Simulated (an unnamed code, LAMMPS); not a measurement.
## Relaxing water on Al(110), from a frame at 330 K (93 atoms)

Wanted: the relaxed structure of water on Al(110), from a frame at 330 K (93 atoms) and its electronic structure.

Main program and level: unnamed code; Kohn-Sham DFT, RPBE+D4, PAW (set soft_2), plane waves.

### 1. The structure

The cell holds 93 atoms: 36 Al, 19 O and 38 H. Cell: a = 12.150 Å, b = 8.591 Å, c = 21.057 Å, α = 90.0°, β = 90.0°, γ = 90.0°. It derives from Al (Al(110), 4 layers of 3 x 3 atoms, a = 4.05 A). 19 H2O placed at random, at 0.997 g/cm³, on a fixed slab of Al(110), 4 layers of 3 x 3 atoms, a = 4.05 Å, under 10 Å of vacuum; overlaps pushed apart, then 10 ps at 400 K with 12-6 metals of Heinz, Vaia, Farmer and Naik (J. Phys. Chem. C 112, 17281 (2008)); SPC/E water (Berendsen, Grigera and Straatsma, J. Phys. Chem. 91, 6269 (1987)). Snapshot after 20 ps at 330 K and fixed volume. Regions: solid, 36 atoms (36 Al); liquid, 57 atoms (19 O and 38 H). Vacuum lies along c.

Limits known from the start: The network of contacts between molecules at the start is that of the classical potential that made the cell.

### 2. The classical run that made the cell

A classical potential supplies the starting structure, since it reaches far longer times than DFT.

This step: classical MD, 12-6 metals of Heinz, Vaia, Farmer and Naik (J. Phys. Chem. C 112, 17281 (2008)); SPC/E water (Berendsen, Grigera and Straatsma, J. Phys. Chem. 91, 6269 (1987)) (LAMMPS 22 Jul 2025 - Update 4).

File in.lmp:

```
# water on Al(110)
units real
atom_style full
boundary p p p
bond_style harmonic
angle_style harmonic
dihedral_style opls
improper_style harmonic
special_bonds lj 0 0 0.5 coul 0 0 0.75
read_data data.lmp
group solid id <= 36
group liq subtract all solid
fix hold solid setforce 0 0 0
neigh_modify exclude group solid solid
neigh_modify delay 0 every 1 check yes one 4000
comm_modify cutoff 12.0
timestep 0.5
thermo_style custom step time temp pe press density
compute tl liq temp
thermo_modify temp tl
thermo_modify norm yes
# push overlapping molecules apart
pair_style soft 2.6
pair_coeff * * 0.0
variable a equal ramp(1,60)
fix ad all adapt 1 pair soft a * * v_a
velocity liq create 400 74762 mom yes dist gaussian
fix lim liq nve/limit 0.03
fix lan liq langevin 400 400 50 74763 zero yes
thermo 1000
run 3000 post no
unfix ad
pair_style lj/cut/coul/long 7.7
pair_modify mix arithmetic
# [... 22 lines left out ...]
compute msd liq msd com yes
thermo 5000
fix md liq nvt temp 330 330 100
run 20000 post no
print "== T330: mean square displacement over the hold $(c_msd[4]:%.2f) A^2"
unfix md
uncompute msd
write_dump all custom T330.dump id type xs ys zs modify sort id
```

Command:

```console
$ lmp -in in.lmp -log none -nocite
```

Numbers of over 12 decimals in the logs are rounded to 6 here.

The log of the run:

```text
LAMMPS (22 Jul 2025 - Update 4)
Reading data file ...
  orthogonal box = (0 0 0) to (12.15 8.59135 21.05708)
  93 atoms
  orthogonal box = (0 0 0) to (12.15 8.59135 21.05708)
  38 bonds
  19 angles
WARNING: Temperature for thermo pressure is not for group all
   Step          Time           Temp          PotEng         Press         Density
         0   0              400            0.11839633     2210.987       0.9923906
      1000   500            467.58236      0.34392105     3244.3889      0.9923906
      2000   1000           394.98839      0.37519724     6075.7571      0.9923906
[... 36 lines left out ...]
[... 4 lines left out ...]
WARNING: Neighbor exclusions used with KSpace solver may give inconsistent Coulombic energies
   Step          Time           Temp          PotEng         Press         Density
[... 2 lines left out ...]
     25000   24000          288.7649      -2.4820829     -1822.7776      0.9923906
     30000   29000          403.94448     -2.4495868      1468.0583      0.9923906
     35000   34000          313.73612     -2.4186682     -745.89192      0.9923906
     37000   36000          363.67483     -2.4699041     -400.55618      0.9923906
== T330: mean square displacement over the hold 13.51 A^2
```

The input also reads data.lmp (atoms, bonds and types; not printed here).

### 3. Single point at the start

A single point comes first, to see the forces before anything moves.

File input.yaml:

```yaml
crystal:
  lattice:
    - [12.15, 0.0, 0.0]
    - [0.0, 8.59135, 0.0]
    - [0.0, 0.0, 21.05708]
  atoms:
    - { symbol: Al, position: [0.16667, 0.16667, 0.0] }
    - { symbol: Al, position: [0.5, 0.16667, 0.0] }
    - { symbol: Al, position: [0.83333, 0.16667, 0.0] }
    - { symbol: Al, position: [0.16667, 0.5, 0.0] }
    - { symbol: Al, position: [0.5, 0.5, 0.0] }
    - { symbol: Al, position: [0.83333, 0.5, 0.0] }
    - { symbol: Al, position: [0.16667, 0.83334, 0.0] }
    - { symbol: Al, position: [0.5, 0.83334, 0.0] }
    - { symbol: Al, position: [0.83333, 0.83334, 0.0] }
    - { symbol: Al, position: [0.0, 0.0, 0.068] }
    - { symbol: Al, position: [0.33333, 0.0, 0.068] }
    - { symbol: Al, position: [0.66667, 0.0, 0.068] }
    - { symbol: Al, position: [0.0, 0.33334, 0.068] }
    - { symbol: Al, position: [0.33333, 0.33334, 0.068] }
    - { symbol: Al, position: [0.66667, 0.33334, 0.068] }
    - { symbol: Al, position: [0.0, 0.66667, 0.068] }
    - { symbol: Al, position: [0.33333, 0.66667, 0.068] }
    - { symbol: Al, position: [0.66667, 0.66667, 0.068] }
    - { symbol: Al, position: [0.16667, 0.16667, 0.136] }
    - { symbol: Al, position: [0.5, 0.16667, 0.136] }
    - { symbol: Al, position: [0.83333, 0.16667, 0.136] }
    - { symbol: Al, position: [0.16667, 0.5, 0.136] }
    - { symbol: Al, position: [0.5, 0.5, 0.136] }
    - { symbol: Al, position: [0.83333, 0.5, 0.136] }
    - { symbol: Al, position: [0.16667, 0.83334, 0.136] }
    - { symbol: Al, position: [0.5, 0.83334, 0.136] }
    - { symbol: Al, position: [0.83333, 0.83334, 0.136] }
    - { symbol: Al, position: [0.0, 0.0, 0.204] }
    - { symbol: Al, position: [0.33333, 0.0, 0.204] }
    - { symbol: Al, position: [0.66667, 0.0, 0.204] }
    - { symbol: Al, position: [0.0, 0.33334, 0.204] }
    - { symbol: Al, position: [0.33333, 0.33334, 0.204] }
    - { symbol: Al, position: [0.66667, 0.33334, 0.204] }
    - { symbol: Al, position: [0.0, 0.66667, 0.204] }
    - { symbol: Al, position: [0.33333, 0.66667, 0.204] }
    - { symbol: Al, position: [0.66667, 0.66667, 0.204] }
    - { symbol: O, position: [0.68903, 0.0619, 0.40256] }
    - { symbol: H, position: [0.72567, 0.11389, 0.43942] }
    - { symbol: H, position: [0.74623, 0.01573, 0.37408] }
    - { symbol: O, position: [0.19558, 0.79807, 0.29505] }
    - { symbol: H, position: [0.1833, 0.91271, 0.29086] }
    - { symbol: H, position: [0.27585, 0.77488, 0.29049] }
    - { symbol: O, position: [0.35821, 0.78594, 0.44791] }
    - { symbol: H, position: [0.35721, 0.8353, 0.4049] }
    - { symbol: H, position: [0.43338, 0.79628, 0.46678] }
    - { symbol: O, position: [0.73897, 0.39667, 0.37601] }
    - { symbol: H, position: [0.6808, 0.3605, 0.34583] }
    - { symbol: H, position: [0.77915, 0.30458, 0.3935] }
    - { symbol: O, position: [0.48799, 0.4136, 0.31656] }
    - { symbol: H, position: [0.41807, 0.45947, 0.2999] }
    - { symbol: H, position: [0.53614, 0.49856, 0.33335] }
    - { symbol: O, position: [0.96517, 0.20317, 0.3516] }
    - { symbol: H, position: [0.95769, 0.30601, 0.32979] }
    - { symbol: H, position: [0.04415, 0.17044, 0.35136] }
    - { symbol: O, position: [0.52192, 0.1066, 0.32127] }
    - { symbol: H, position: [0.58766, 0.08289, 0.34815] }
    - { symbol: H, position: [0.51762, 0.22133, 0.31365] }
    - { symbol: O, position: [0.61352, 0.67216, 0.34397] }
    - { symbol: H, position: [0.67665, 0.71127, 0.31801] }
    - { symbol: H, position: [0.63499, 0.67017, 0.38981] }
    - { symbol: O, position: [0.14797, 0.97212, 0.45713] }
    - { symbol: H, position: [0.22242, 0.92255, 0.45788] }
    - { symbol: H, position: [0.15618, 0.08793, 0.45785] }
    - { symbol: O, position: [0.9268, 0.51572, 0.33] }
    - { symbol: H, position: [0.95862, 0.61796, 0.34334] }
    - { symbol: H, position: [0.85905, 0.49378, 0.35544] }
    - { symbol: O, position: [0.41842, 0.83543, 0.31147] }
    - { symbol: H, position: [0.48798, 0.78173, 0.32427] }
    - { symbol: H, position: [0.4274, 0.9504, 0.31679] }
    - { symbol: O, position: [0.17, 0.13713, 0.30023] }
    - { symbol: H, position: [0.16381, 0.24043, 0.27863] }
    - { symbol: H, position: [0.23669, 0.13637, 0.32806] }
    - { symbol: O, position: [0.85481, 0.19303, 0.46358] }
    - { symbol: H, position: [0.90882, 0.17062, 0.42893] }
    - { symbol: H, position: [0.89536, 0.22095, 0.5033] }
    - { symbol: O, position: [0.32007, 0.16434, 0.39303] }
    - { symbol: H, position: [0.39718, 0.16441, 0.37643] }
    - { symbol: H, position: [0.30576, 0.26385, 0.41624] }
    [... 9 atom lines left out ...]
    - { symbol: O, position: [0.82626, 0.89681, 0.31326] }
    - { symbol: H, position: [0.88471, 0.82863, 0.3318] }
    - { symbol: H, position: [0.86139, 0.98592, 0.2904] }
    - { symbol: O, position: [0.59492, 0.87912, 0.49958] }
    - { symbol: H, position: [0.61084, 0.95649, 0.46532] }
    - { symbol: H, position: [0.60011, 0.9313, 0.54193] }
kpoints:
  mp_grid: { grid: [1, 2, 1] }
hamiltonian:
  xc: rpbe
  dispersion: d4
scf:
  occupations: { method: gaussian, width: 0.05 }
output:
  forces: true
  populations: true
  dos:
    method: { smearing: { sigma: 0.08 } }
    de: 0.1
    projected:
      site_lists:
        Al: [Al]
        H: [H]
        O: [O]
        solid: [0, 1, 2, 3, 4, 5, 6, 7, 8, 9, 10, 11, 12, 13, 14, 15, 16, 17, 18, 19, 20, 21, 22, 23, 24, 25, 26, 27, 28, 29, 30, 31, 32, 33, 34, 35]
        liquid: [36, 37, 38, 39, 40, 41, 42, 43, 44, 45, 46, 47, 48, 49, 50, 51, 52, 53, 54, 55, 56, 57, 58, 59, 60, 61, 62, 63, 64, 65, 66, 67, 68, 69, 70, 71, 72, 73, 74, 75, 76, 77, 78, 79, 80, 81, 82, 83, 84, 85, 86, 87, 88, 89, 90, 91, 92]
  eigenvalues: true
```

Command:

```console
$ dft run input.yaml --threads 4 --pin off --max-ram 8192MiB --backend cpu --events-out ev --progress --plain --runs-dir out
```

The log of the run:

```text
Engine: dft, x86_64-unknown-linux-gnu
Pseudopotentials: kind: paw
Pseudopotential: Al, paw, valence charge 3, recommended cutoff 420 eV (normal), Al.paw
Pseudopotential: O, paw, valence charge 6, recommended cutoff 420 eV (normal), O.paw
Pseudopotential: H, paw, valence charge 1, recommended cutoff 420 eV (normal), H.paw
[... 5 lines on functional and potentials left out ...]
Crystal: 93 atoms, lattice volume = 2198.041 Å³
Basis set: ecut = 420 eV, 42987 PW (Γ), exchange–correlation on 180×120×288 points (8 copies of the dense FFT grid, shifted against one another)
Bands: 223, of which v1, the nominal top of the filled ones, is band 130 counted from 1 (129 counted from 0)
Symmetry: 1 space group operations
Space group: P1 (ITA 1), of the structure as read, at distance tolerance 1.3e-4 Å
k-points: 2
[... 9 lines on functional and potentials left out ...]
Initial density: superposition of atomic densities (neutral atoms: chi_scale 0, normalization atom), corrected by the library's trained network
Initial wavefunctions: pseudopotential atomic-orbital guess
Functional: x = rpbe, c = pbe(β = 0.066725)
SCF iter   1: F=—  HF=-30891.554575 eV  |F-HF|=—  |Δ(HF+E_count)|=         —  Δρ=3.69e-3  dr2=1.36e0  ethr=1.77e-3  ⟨swp⟩=7.0  Hψ=2159  notcnv=0  defer=124
preconditioner: auto → LDOS  [metal: Δε(μ)=0.021 eV  Ē_g=9.028 eV  σ=0.050 eV  W_gap=0.23  n_scr=262 (ndim 8)  ℏωp=11.8 eV  f_vac=0.421  D(μ)=30.22/eV (n_scr^D=136)  β→1.0]
SCF iter   2: F=—  HF=-30891.427103 eV  |F-HF|=—  |Δ(HF+E_count)|=   1.27e-1  Δρ=3.61e-3  dr2=9.32e-1  ethr=5.22e-4  ⟨swp⟩=3.0  Hψ=718  notcnv=0  defer=166
SCF iter   3: F=—  HF=-30891.305186 eV  |F-HF|=—  |Δ(HF+E_count)|=   1.22e-1  Δρ=1.24e-3  dr2=5.50e-2  ethr=3.58e-4  ⟨swp⟩=2.0  Hψ=532  notcnv=0  defer=166
SCF iter   4: F=—  HF=-30891.299153 eV  |F-HF|=—  |Δ(HF+E_count)|=   6.03e-3  Δρ=6.96e-4  dr2=1.07e-2  ethr=2.11e-5  ⟨swp⟩=2.0  Hψ=696  notcnv=0  defer=166
SCF iter   5: F=—  HF=-30891.297651 eV  |F-HF|=—  |Δ(HF+E_count)|=   1.50e-3  Δρ=2.36e-4  dr2=1.66e-3  ethr=4.11e-6  ⟨swp⟩=2.5  Hψ=502  notcnv=0  defer=166
SCF iter   6: F=—  HF=-30891.297700 eV  |F-HF|=—  |Δ(HF+E_count)|=   4.90e-5  Δρ=1.02e-4  dr2=4.80e-4  ethr=6.39e-7  ⟨swp⟩=2.0  Hψ=488  notcnv=0  defer=166
SCF iter   7: F=—  HF=-30891.297797 eV  |F-HF|=—  |Δ(HF+E_count)|=   9.68e-5  Δρ=7.62e-5  dr2=1.82e-4  ethr=1.85e-7  ⟨swp⟩=2.0  Hψ=517  notcnv=0  defer=166
SCF iter   8: F=—  HF=-30891.297765 eV  |F-HF|=—  |Δ(HF+E_count)|=   3.16e-5  Δρ=2.77e-5  dr2=4.15e-5  ethr=6.98e-8  ⟨swp⟩=2.0  Hψ=496  notcnv=0  defer=166
SCF iter   9: F=—  HF=-30891.298969 eV  |F-HF|=—  |Δ(HF+E_count)|=   1.20e-3  Δρ=1.84e-5  dr2=1.16e-5  ethr=1.60e-8  ⟨swp⟩=2.0  Hψ=516  notcnv=0  defer=166
SCF iter  10: F=—  HF=-30891.298970 eV  |F-HF|=—  |Δ(HF+E_count)|=   6.80e-7  Δρ=9.42e-6  dr2=3.08e-6  ethr=4.45e-9  ⟨swp⟩=3.0  Hψ=519  notcnv=0  defer=166
SCF iter  11: F=—  HF=-30891.298971 eV  |F-HF|=—  |Δ(HF+E_count)|=   1.37e-6  Δρ=4.57e-6  dr2=7.18e-7  ethr=1.19e-9  ⟨swp⟩=2.0  Hψ=522  notcnv=0  defer=166
SCF iter  12: F=—  HF=-30891.298971 eV  |F-HF|=—  |Δ(HF+E_count)|=   1.59e-7  Δρ=2.39e-6  dr2=2.64e-7  ethr=2.76e-10  ⟨swp⟩=2.0  Hψ=462  notcnv=0  defer=166
SCF iter  13: F=-30891.298971 eV  HF=-30891.298971 eV  |F-HF|=3.75e-8  |Δ(HF+E_count)|=   5.07e-8  Δρ=1.28e-6  dr2=7.76e-8  ethr=3.85e-11  ⟨swp⟩=23.0  Hψ=3510  notcnv=0
SCF 1 converged in 13 iterations: F = -30891.298971 eV  dr2 = 7.76e-8
  greatest PAW one-centre occupation: 0.871 electrons in one spin orbital (limit 2), on the O atom at site 78 (counted from 0), in its partial waves of l = 0
SCF converged after 13 iterations
Free energy (F): -30891.298971 eV
Harris-Foulkes:  -30891.298971 eV  (|F-HF|=3.75e-8)
Internal energy: -30891.247744 eV  (E = F + TS)
E sigma→0 (E₀):  -30891.273358 eV
Entropy (-TS):   -0.051227 eV (-0.551 meV/atom)
Fermi energy:    0.802712 eV
--- Per-component energies (eV) ---
  E_band       = -1829.541821
  E_kinetic    = 4608.474613
  E_local      = -61429.738992  (includes V_loc(G=0)·N_el)
  E_nonlocal   = 1327.131228
  E_hartree    = 28846.708355
  E_xc         = -3139.264216
  E_vxc        = -3204.779265  (∫ρ·V_xc dr)
  E_paw        = -19978.813096  (= ΣΔE_a)
  E_vpaw       = -824.051673  (= ΣTr[D̂ρ^β])
  E_aug_tail   = 0.002100  (compensation charges beyond the density's cutoff)
  E_ewald      = 18896.857598
  E_disp       = -21.586800  (pairwise vdW)
  E_core_change = -1.018533  (= ΣΔE_core)
  E_smearing   = -0.051227  (= −TS)
  E_closure    = -0.000000  (closes the sum)
  Σ components = -30891.298971   (vs F -30891.298971, Δ=0.00e0)
--- Forces (eV/Å), atoms counted from 1 ---
  atom   1  Al    -0.02086485     0.02091530     0.58208827
  atom   2  Al     0.08113263     0.03567391     0.51839132
  atom   3  Al    -0.05875007    -0.03446480     0.47068489
  atom   4  Al    -0.02709838    -0.01592244     0.57866157
  atom   5  Al     0.06432729    -0.02149288     0.50737540
  atom   6  Al    -0.02536952    -0.01301978     0.44975319
  atom   7  Al    -0.01100023     0.03166627     0.55920842
  atom   8  Al     0.06374799    -0.04306531     0.50733974
  atom   9  Al    -0.05888119    -0.01379941     0.46519998
  atom  10  Al    -0.02388523     0.00231342     0.14485573
  atom  11  Al    -0.02287986     0.04924053     0.14066905
  atom  12  Al     0.04011266     0.00567498     0.11334872
  atom  13  Al    -0.00057369    -0.01345536     0.17944800
  atom  14  Al     0.01419479     0.01254427     0.21235535
[...]
atom  92  H      0.09205844    -0.45625469     0.80022969
  atom  93  H     -0.06149956    -0.39145028    -1.44227353
  max |Σ_I F_I| component: 4.75e-5 eV/Å
--- Band table (eV) ---
  k-point 0: bands = ["-22.0430", "-21.7896", "-21.7280", "-21.5265", [... 207 levels ...], "6.4644", "6.5182", "6.5548", "6.5723", "6.6092", "6.6645", "6.6987", "6.7574", "6.7977", "6.8553", "6.8856", "6.9319"]
  k-point 1: bands = ["-22.0333", "-21.7684", "-21.7311", "-21.5696", [... 207 levels ...], "6.5164", "6.5357", "6.5588", "6.5657", "6.5718", "6.5779", "6.5798", "6.6093", "6.6205", "6.6471", "6.6882", "6.7247"]
--- Löwdin populations: 93 sites ---
  site symbol       q [e]
     0     Al      2.9176
     1     Al      2.9175
     2     Al      2.9294
[...]
92      H      0.5883
  spilling = 0.013174 (of n_electrons = 260.000000)
```

Run time: 42 s. Hardware: 4 threads of AMD EPYC 7R43, shared host; peak memory 4.9 GiB.

Read from the output:

* free energy: -30891.2990 eV
* free energy per atom: -332.1645 eV/atom
* SCF cycles: 13
* r.m.s. force component: 0.4798 eV/Å
* longest force: 1.629 eV/Å
* Fermi energy: 0.8027 eV
* levels partly filled by over 2 per cent: 6
* spilling of the projection: 0.01317

The r.m.s. force component of 0.48 eV/Å sets the starting point.

Length of the force by element:

```csv
element,coordination,atoms,mean length of the force (eV/Å),spread,least,most
Al,all,36,0.482,0.362,0.120,1.57
H,all,38,1.03,0.251,0.536,1.63
O,all,19,0.607,0.276,0.205,1.29
```

(Continued in part 2 of 3.)

[Logs are printed without paths, hosts, clocks, repeated set-up lines and the standing remarks that a program may print on its own settings, such as how far it seeks lower states.]

[Hosts, paths, dates, database ids (printed as entryN), source tags and the programs' standing remarks are cut or masked in the printed files.]
